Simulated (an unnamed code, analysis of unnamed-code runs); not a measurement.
# Si (Fd-3m): V_i (tetrahedral), q = +1, part 2 of 2

One charge state (+1) of a interstitial in Si (Fd-3m), run in a cell of 64 host atoms with 1 V put in.

unnamed code; plane-wave PAW DFT, PBE; relaxation and single points of a defect supercell at fixed charge in a uniform background.

So far: Set-up; Relaxing the atoms, PBE.

## 3. Single point

Level of this step: plane-wave PAW DFT, PBE; single point of a charged defect supercell on the structure relaxed with PBE (unnamed code).

The relaxed structure is kept and the sampling changed to a 2×2×2 shifted mesh. This run also reports how far each state near the gap is spread.

The sampling is now a 2×2×2 shifted mesh.

qp1_M0.point/input.yaml reads:

```yaml
crystal:
  checkpoint: "../qp1_M0.relax_smeared.run"
  host: checkpoint
total_charge: 1
basis:
  ecutwfc: 420
  xc_grid: 2
hamiltonian:
  xc: pbe
kpoints:
  mp_grid: { grid: [2, 2, 2], shift: [0.5, 0.5, 0.5] }
magnetization:
  spin_polarized: true
  initial_magnetization: 0
  spin_locking: { lock_magnetization: hard }
scf:
  occupations: { method: fermi_dirac, width: 0.01 }
  max_iter: 100
output:
  forces: true
  eigenvalues: true
  charged_corrections:
    epsilon: 12.98
    static_epsilon: 12.98
    defect_position: [0.5, 0.5, 0.750332]
  eigenstates: { localisation: true }
  populations: true
  band_densities: [{ bands: [v1, v1] }, { bands: [c1, c1] }]
  write_density: true
  write_potential: true
  volumetric_format: npy
  elf: true
checkpoint:
  read: "../qp1_M0.relax_smeared.run"
  write: "../qp1_M0.point.run"
  compress: false
  write_wavefunctions: false
  write_every: 100000
```

On the command line:

```sh
dft run input.yaml --threads 4 --pin off --max-ram 8478MiB --backend cpu --events-out ev --progress --plain --runs-dir out
```

Numbers of over 12 decimals in the logs are rounded to 6 here.

What it wrote:

```text
[...]
crystal.checkpoint: the structure is that of <dir>, a `relax` run, at its step 11: its result, under pbe at a charge of 1 e; 65 atoms read, 0 with a starting moment; crystal.structure_sha256 for this input is
[...]
Crystal: 65 atoms, lattice volume = 1309.210 Å³
Basis set: ecut = 420 eV, 25677 PW (Γ), exchange–correlation on 150×150×150 points (8 copies of the dense FFT grid, shifted against one another)
Bands: 199, of which v1, the nominal top of the filled ones, is band 134 counted from 1 (133 counted from 0)
Symmetry: 1 space group operations
[...]
k-points: 4 of 8 (time reversal used)
[...]
Stability of the state it starts from, as read at its close in the collinear treatment: not read negative (Ritz values of 1 − χ₀K, real part plus size of imaginary part, from 1.1 to 1.6, by its mixing steps under no symmetry); [...]
[...]
iter 1 solved again at ethr=5.75e-5 eV; its pass at ethr=3.10e-3 eV (dr2=1.54e-1 eV) is discarded
[...]
SCF iter  10: F=-43608.773235 eV  HF=-43608.773235 eV  |F-HF|=3.18e-9  |Δ(HF+E_count)|=   1.51e-7  Δρ=5.16e-7 (↑5.16e-7 ↓5.16e-7)  dr2=1.80e-8  dr2_m=0.00e0  M=0.000 μB ∫|m|=0.000 μB  ethr=3.73e-11  ⟨swp⟩=16.8  Hψ=6321  notcnv=0
SCF 1 converged in 10 iterations: F = -43608.773235 eV  dr2 = 1.80e-8
[...]
Following the negative reading down, search 1: the free energy F (with its fill's electron-count term) along its direction. At the converged state itself: F - F(close) = -1.455e-11 eV
  point 1 (+, 4.0e-4 eV away): F - F(close) = -5.029e-4 eV
  point 2 (+, 1.6e-3 eV away): F - F(close) = -1.631e-3 eV
  point 3 (+, 6.4e-3 eV away): F - F(close) = -3.474e-3 eV
  point 4 (+, 2.6e-2 eV away): F - F(close) = -4.340e-3 eV
  point 5 (+, 1.0e-1 eV away): F - F(close) = +2.135e-3 eV
[...]
SCF iter  33: F=-43608.795619 eV  HF=-43608.795619 eV  |F-HF|=1.19e-9  |Δ(HF+E_count)|=   3.56e-9  Δρ=1.60e-7 (↑1.48e-7 ↓1.60e-7)  dr2=1.37e-9  dr2_m=6.32e-11  M=0.000 μB ∫|m|=1.060 μB  ethr=1.00e-12  ⟨swp⟩=7.5  Hψ=7090  notcnv=0
SCF 2 converged in 33 iterations: F = -43608.795619 eV  dr2 = 1.37e-9
The result is that of the SCF that stage 1 started: 0.022 eV lower in free energy than the state whose close was followed first; 10 iterations were spent on what was left
at 3 of the mixer's solves, the last at iteration 9, it left a direction of its history that read negative out of its fit and stepped the other way along it
SCF converged after 33 iterations
[...]
Magnetization: 0.0000 μB (134.0000 up, 134.0000 down)
Absolute magnetization: 1.1607 μB (∫|ρ↑−ρ↓|, with the PAW one-centre terms)
[...]
Per-site moments (μB) at R_I (Å): [(-5.904465209199858e-5, 0.975146), (-0.00238639, 0.975038), (-0.000739371, 0.975697), [... 62 left out ...]
Free energy (F): -43608.795619 eV
[...]
Internal energy: -43608.794236 eV  (E = F + TS)
E sigma→0 (E₀):  -43608.794927 eV
Entropy (-TS):   -0.001384 eV (-0.021 meV/atom)
Fermi energy:    6.480377 (↑ 6.480262, ↓ 6.480512) eV
[...]
--- Forces (eV/Å), atoms counted from 1 ---
  atom   1  Si    -0.09928007     0.09792048    -0.13203917
  atom   2  Si    -0.09657738     0.12662248    -0.10192464
  [... 13 atoms left out ...]
  atom  16  Si    -0.08327716    -0.21991668     0.05672310
  [... 14 atoms left out ...]
  atom  31  Si     0.03819219    -0.04276983     0.16621412
  [... 10 atoms left out ...]
  atom  42  Si    -0.06139839     0.09256461    -0.14876965
  [... 3 atoms left out ...]
  atom  46  Si     0.22815663    -0.22662138     0.34820327
  [... 2 atoms left out ...]
  atom  49  Si    -0.02216405     0.02535681     0.02469652
  [... 7 atoms left out ...]
  atom  57  Si    -0.05562986     0.05654561     0.18920754
  atom  58  Si    -0.03778994    -0.07877019    -0.14047652
  atom  59  Si    -0.09918225     0.06424664    -0.14997192
  [... 1 atom left out ...]
  atom  61  Si     0.22370798     0.07973939     0.05541751
  [... 3 atoms left out ...]
  atom  65  V     -0.16178050     0.16316157    -0.17299127
  max |Σ_I F_I| component: 3.48e-6 eV/Å
--- Charged-cell corrections in eV (Makov–Payne, q = +1.000 e, ε = 12.980) ---
[...]
E_corr1          = +0.143863  (monopole, q²α_M/2εL)
[...]
--- Band table (eV; the first three rows and the last of 8) ---
[...]
[... further k-points left out ...]
--- Löwdin populations: 65 sites ---
  site symbol       q [e]    m [muB]
     0     Si      3.9479    -0.0001
     1     Si      3.9472    -0.0057
  [... 13 atoms left out ...]
    15     Si      3.9180     0.0189
  [... 14 atoms left out ...]
    30     Si      3.9164     0.0003
  [... 10 atoms left out ...]
    41     Si      3.9859    -0.0758
  [... 3 atoms left out ...]
    45     Si      3.9166     0.0001
  [... 2 atoms left out ...]
    48     Si      4.0004    -0.0018
  [... 7 atoms left out ...]
    56     Si      3.9995    -0.0000
    57     Si      4.0187     0.0076
    58     Si      3.9854     0.0773
  [... 1 atom left out ...]
    60     Si      3.9182    -0.0194
  [... 3 atoms left out ...]
    64      V     12.5049     0.0003
  spilling = 0.009760 (of n_electrons = 268.000000)
--- Band densities, each state counted as filled ---
  window                                       electrons  max residual (eV)  cut levels
  bands: [v1, v1]                    1.000000 + 1.000000             6.7e-9           0
  bands: [c1, c1]                    1.000000 + 1.000000             2.9e-4           0
```

Wall time 33 min (4 threads of Arm Neoverse V2, shared host); peak memory 5.7 GiB.

Under PBE at a 2×2×2 shifted mesh the largest force component on this structure is 0.35 eV/Å, so it isn't at rest in these settings.

States next to the filling edge at the first k-point, on the run's own zero (eigenstates.tsv). The participation number counts the atoms that a state is spread over, of 65; bands count from 0.

| spin | band | energy (eV) | occupation | participation | largest share on | share |
| --- | --- | --- | --- | --- | --- | --- |
| down | 128 | 5.350 | 1.00 | 46.8 | Si56 | 0.05 |
| down | 129 | 5.459 | 1.00 | 55.0 | Si48 | 0.02 |
| down | 130 | 5.765 | 1.00 | 53.0 | V65 | 0.06 |
| down | 131 | 5.820 | 1.00 | 50.0 | V65 | 0.08 |
| down | 132 | 6.160 | 1.00 | 5.3 | V65 | 0.42 |
| down | 133 | 6.431 | 0.99 | 8.8 | V65 | 0.31 |
| down | 134 | 6.623 | 0.00 | 9.7 | V65 | 0.30 |
| down | 135 | 7.026 | 0.00 | 14.5 | V65 | 0.23 |
| down | 136 | 7.032 | 0.00 | 11.1 | V65 | 0.27 |
| down | 137 | 7.218 | 0.00 | 55.7 | V65 | 0.06 |
| down | 138 | 7.419 | 0.00 | 21.6 | V65 | 0.19 |
| up | 128 | 5.340 | 1.00 | 45.9 | Si56 | 0.05 |
| up | 129 | 5.456 | 1.00 | 55.0 | Si48 | 0.02 |
| up | 130 | 5.761 | 1.00 | 50.5 | V65 | 0.07 |
| up | 131 | 5.804 | 1.00 | 46.8 | V65 | 0.08 |
| up | 132 | 6.272 | 1.00 | 6.9 | V65 | 0.36 |
| up | 133 | 6.397 | 1.00 | 8.2 | V65 | 0.33 |
| up | 134 | 6.586 | 0.00 | 8.4 | V65 | 0.32 |
| up | 135 | 6.993 | 0.00 | 15.3 | V65 | 0.22 |
| up | 136 | 7.043 | 0.00 | 12.5 | V65 | 0.25 |
| up | 137 | 7.236 | 0.00 | 50.7 | V65 | 0.07 |
| up | 138 | 7.404 | 0.00 | 21.8 | V65 | 0.19 |

Under PBE at the first k-point of a 2×2×2 shifted mesh, the highest filled state is spin down, spread over 9 of 65 atoms, and the lowest empty one, 0.15 eV above it, is spin up, spread over 8 of 65 atoms.

Valence electrons by atom (Löwdin), nearest atoms first, with the excess over far atoms of the same element, which can also hold differences between inequivalent host sites (the log counts sites from 0):

| atom | distance from the centre (Å) | electrons | excess |
| --- | --- | --- | --- |
| V65 | 0.04 | 12.505 | - |
| Si61 | 2.40 | 3.918 | -0.031 |
| Si31 | 2.40 | 3.916 | -0.033 |
| Si16 | 2.40 | 3.918 | -0.032 |
| Si46 | 2.49 | 3.917 | -0.033 |
| Si59 | 2.72 | 3.985 | 0.036 |
| Si42 | 2.72 | 3.986 | 0.036 |
| Si49 | 2.72 | 4.000 | 0.051 |

Spin density in the ac plane at fractional y = 0.500, through the centre, with atoms of Si and V within 0.45 Å of it.

Values in units of 1e-2 e/Å³, 13 rows by 16 columns, each cell a mean:
```
 0.0  0.0  0.0  0.0  0.0 -0.1 -0.3 -0.2 -0.1 -0.3  0.0  0.1  0.1  0.0  0.0  0.1
 0.0  0.0  0.0 -0.1 -0.1  0.0  0.4  0.5  0.3  0.4 -0.2  0.3  0.6  0.3  0.0  0.0
 0.0  0.0  0.0 -0.1 -0.1  0.2  1.0  7.2  4.8  3.3 -0.1  0.1  0.6  0.3  0.0  0.0
 0.0  0.0  0.0  0.0 -0.1  0.0  1.3  8.4  7.5  2.2  0.0  0.2  0.4  0.2  0.0  0.0
 0.0  0.0  0.0  0.0 -0.1 -0.1  0.8  1.5  0.5  0.7  0.0  0.3  0.6  0.3  0.0  0.0
 0.0  0.0  0.0  0.1  0.1  0.0 -0.2 -0.2  0.0 -0.1  0.0  0.1  0.1  0.0  0.0  0.1
 0.0  0.0  0.0  0.0  0.0  0.1  0.1  0.0  0.0 -0.2  0.0  0.0  0.0  0.0  0.0  0.0
 0.1  0.1  0.0  0.0  0.0  0.0  0.0  0.0  0.0  0.1  0.0  0.0  0.0  0.0  0.0  0.0
 0.0  0.0  0.0  0.0  0.0  0.0  0.0  0.0  0.0  0.0  0.0  0.0  0.0  0.0  0.0  0.0
 0.0  0.0  0.0  0.0  0.0  0.0  0.0  0.0  0.0  0.0  0.0  0.0  0.0  0.0  0.0  0.0
 0.0  0.0  0.0  0.0  0.0  0.0  0.0  0.0  0.0  0.0  0.0  0.0  0.0  0.1  0.0  0.0
 0.0  0.1  0.0  0.0  0.0  0.0  0.1  0.1  0.0  0.1  0.1  0.0  0.0  0.0  0.0  0.0
 0.0  0.0  0.0  0.0  0.0  0.0  0.0  0.0  0.0  0.1  0.1  0.1  0.0  0.0  0.0  0.1
```
Columns run along a (10.9 Å), rows up along c (10.9 Å). Atoms in or near the plane, at fractional coordinates: Si at (0.00, 0.00), Si at (0.25, 0.25), Si at (0.00, 0.50), Si at (0.24, 0.75), Si at (0.50, 0.00), Si at (0.75, 0.25), Si at (0.50, 0.49), Si at (0.75, 0.75), V at (0.50, 0.75).

Valence density in the ac plane at fractional y = 0.500, through the centre, with atoms of Si and V within 0.45 Å of it. It is the smooth field of the valence electrons, not physical close to the nuclei.

Ten steps, logarithmic in the rise over the least value, from '0' (0 e/Å³) to '9' (13 e/Å³), each cell a mean:
```
1222100000012221222100000001222
2222100000011222222110000011222
2111111111111222222111111111111
0011122222211223222122222211110
0001122222222367752222222221000
0001222112222489973222112221000
0001222122222379862222212221000
0001122222222234432222222221100
1111112211111222221111111111111
2221111001111222222110000111222
2222100000012222222100000011222
1222100000012221122100000001221
1222100000012221122110000001222
2222100000012222222110000011222
1111111111111122211111111111111
0011122222211100011112222221110
0001122222211000000122222221000
0001122112221000000122112221000
0001122212211000000122212221000
0001122222211000001122222221100
1111111111111111111111111111111
2221111001111222222111000111222
2222100000012222222110000011222
1222100000012221122110000001221
```
Columns run along a (10.9 Å), rows up along c (10.9 Å). Atoms in or near the plane, at fractional coordinates: Si at (0.00, 0.00), Si at (0.25, 0.25), Si at (0.00, 0.50), Si at (0.24, 0.75), Si at (0.50, 0.00), Si at (0.75, 0.25), Si at (0.50, 0.49), Si at (0.75, 0.75), V at (0.50, 0.75).

ELF in the ac plane at fractional y = 0.500, through the centre, with atoms of Si and V within 0.45 Å of it. It is the smooth field of the valence electrons, not physical close to the nuclei.

Ten even steps from '0' (0.02) to '9' (0.79), each cell a mean:
```
3588410000147853367620000036874
7898521111247987788531111247998
7776555544446766666544445556777
2334799878764311123567778985433
0014798658862156742488657985210
0003674435861289961387344674100
0013786436862279851488435885200
1124799878874223212589879985311
4555678777665532234566667875554
7887543333356887777532223446898
5798520001247976688521000137996
4477410000147743358620000026863
3588510000258854479731000036874
7898531111258986799742111247998
6776555445556776777655445556787
2234688888864332234578878986433
0013798558974100012689757986310
0013785345873100002587343785200
0014796446874100002588445885200
1124899779974210013689878986321
4555677767765543445567767776554
7887543223457887788643223346898
5798520001258985699741000137996
4477410000147844358630000026863
```
Columns run along a (10.9 Å), rows up along c (10.9 Å). Atoms in or near the plane, at fractional coordinates: Si at (0.00, 0.00), Si at (0.25, 0.25), Si at (0.00, 0.50), Si at (0.24, 0.75), Si at (0.50, 0.00), Si at (0.75, 0.25), Si at (0.50, 0.49), Si at (0.75, 0.75), V at (0.50, 0.75).

From the caveats of place-levels on the PBE run of this state at a 2×2×2 shifted mesh, each cut to its opening words:

- charge +1: it parts from the run at its places by a charge that spreads by about 2.7 Å along one vector (1.9 Å or more is wide), by its potential at epsilon 12.98, taken [...]
- charge +1: its solution was reached by way of a converged one of higher free energy, in the state of a single point ahead of it or from where its search with frozen cores [...]

## 4. Outcome

```
charge                                                                 : +1
total moment                                                           : 0.00 μB
energy gained in the first finished relaxation of this state as set up : 1.30 eV, from the start as set up
largest displacement from the places given at the start                : 0.12 Å
neighbours of V65                                                      : Si 2.42, Si 2.42, Si 2.42, Si 2.45, Si 2.70, Si 2.70, Si 2.70 Å
highest filled state at the first k-point                              : spin down, spread over 9 of 65 atoms
lowest empty state at the first k-point                                : 0.15 eV above it, spin up, spread over 8 of 65 atoms
```

In words: At charge +1 the cell relaxes by 1.30 eV from its start (a figure that depends in part on that start) in its first finished relaxation; after the last one (PBE) atoms stand up to 0.12 Å from the places given at the start; at the first k-point the highest filled state is spread over 9 of 65 atoms and the lowest empty one lies 0.15 eV above it. place-levels (PBE) holds charge +1 at 0 μB, and puts (+1/0) at 0.12 eV above the valence top, with a gap of 0.61 eV. The energy fell by 1.296 eV from the randomly displaced start; against the sites as typed, Si36 ends farthest off, by 0.12 Å, once the mean shift is taken out. Against a neutral run at the same places, place-levels reads the difference in charge as wide (2.71 Å where it is widest against the cell, wide from 1.89 Å); the carrier so read can be that of either run. Limits: PBE makes the gap too small and tends to spread out bound carriers; force components of up to 0.35 eV/Å remain in a run at the final settings.

[Logs are printed without paths, hosts, clocks, repeated set-up lines and the standing remarks that a program may print on its own settings, such as how far it seeks lower states.]

[Hosts, paths, dates, database ids (printed as entryN), source tags and the programs' standing remarks are cut or masked in the printed files.]

[A defect's name tells the site on which it was built; relaxed atoms can leave that site.]

[For some hosts the program warned that the k-mesh of the response run may be too coarse for force constants and the static dielectric constant; such warnings are not shown here.]
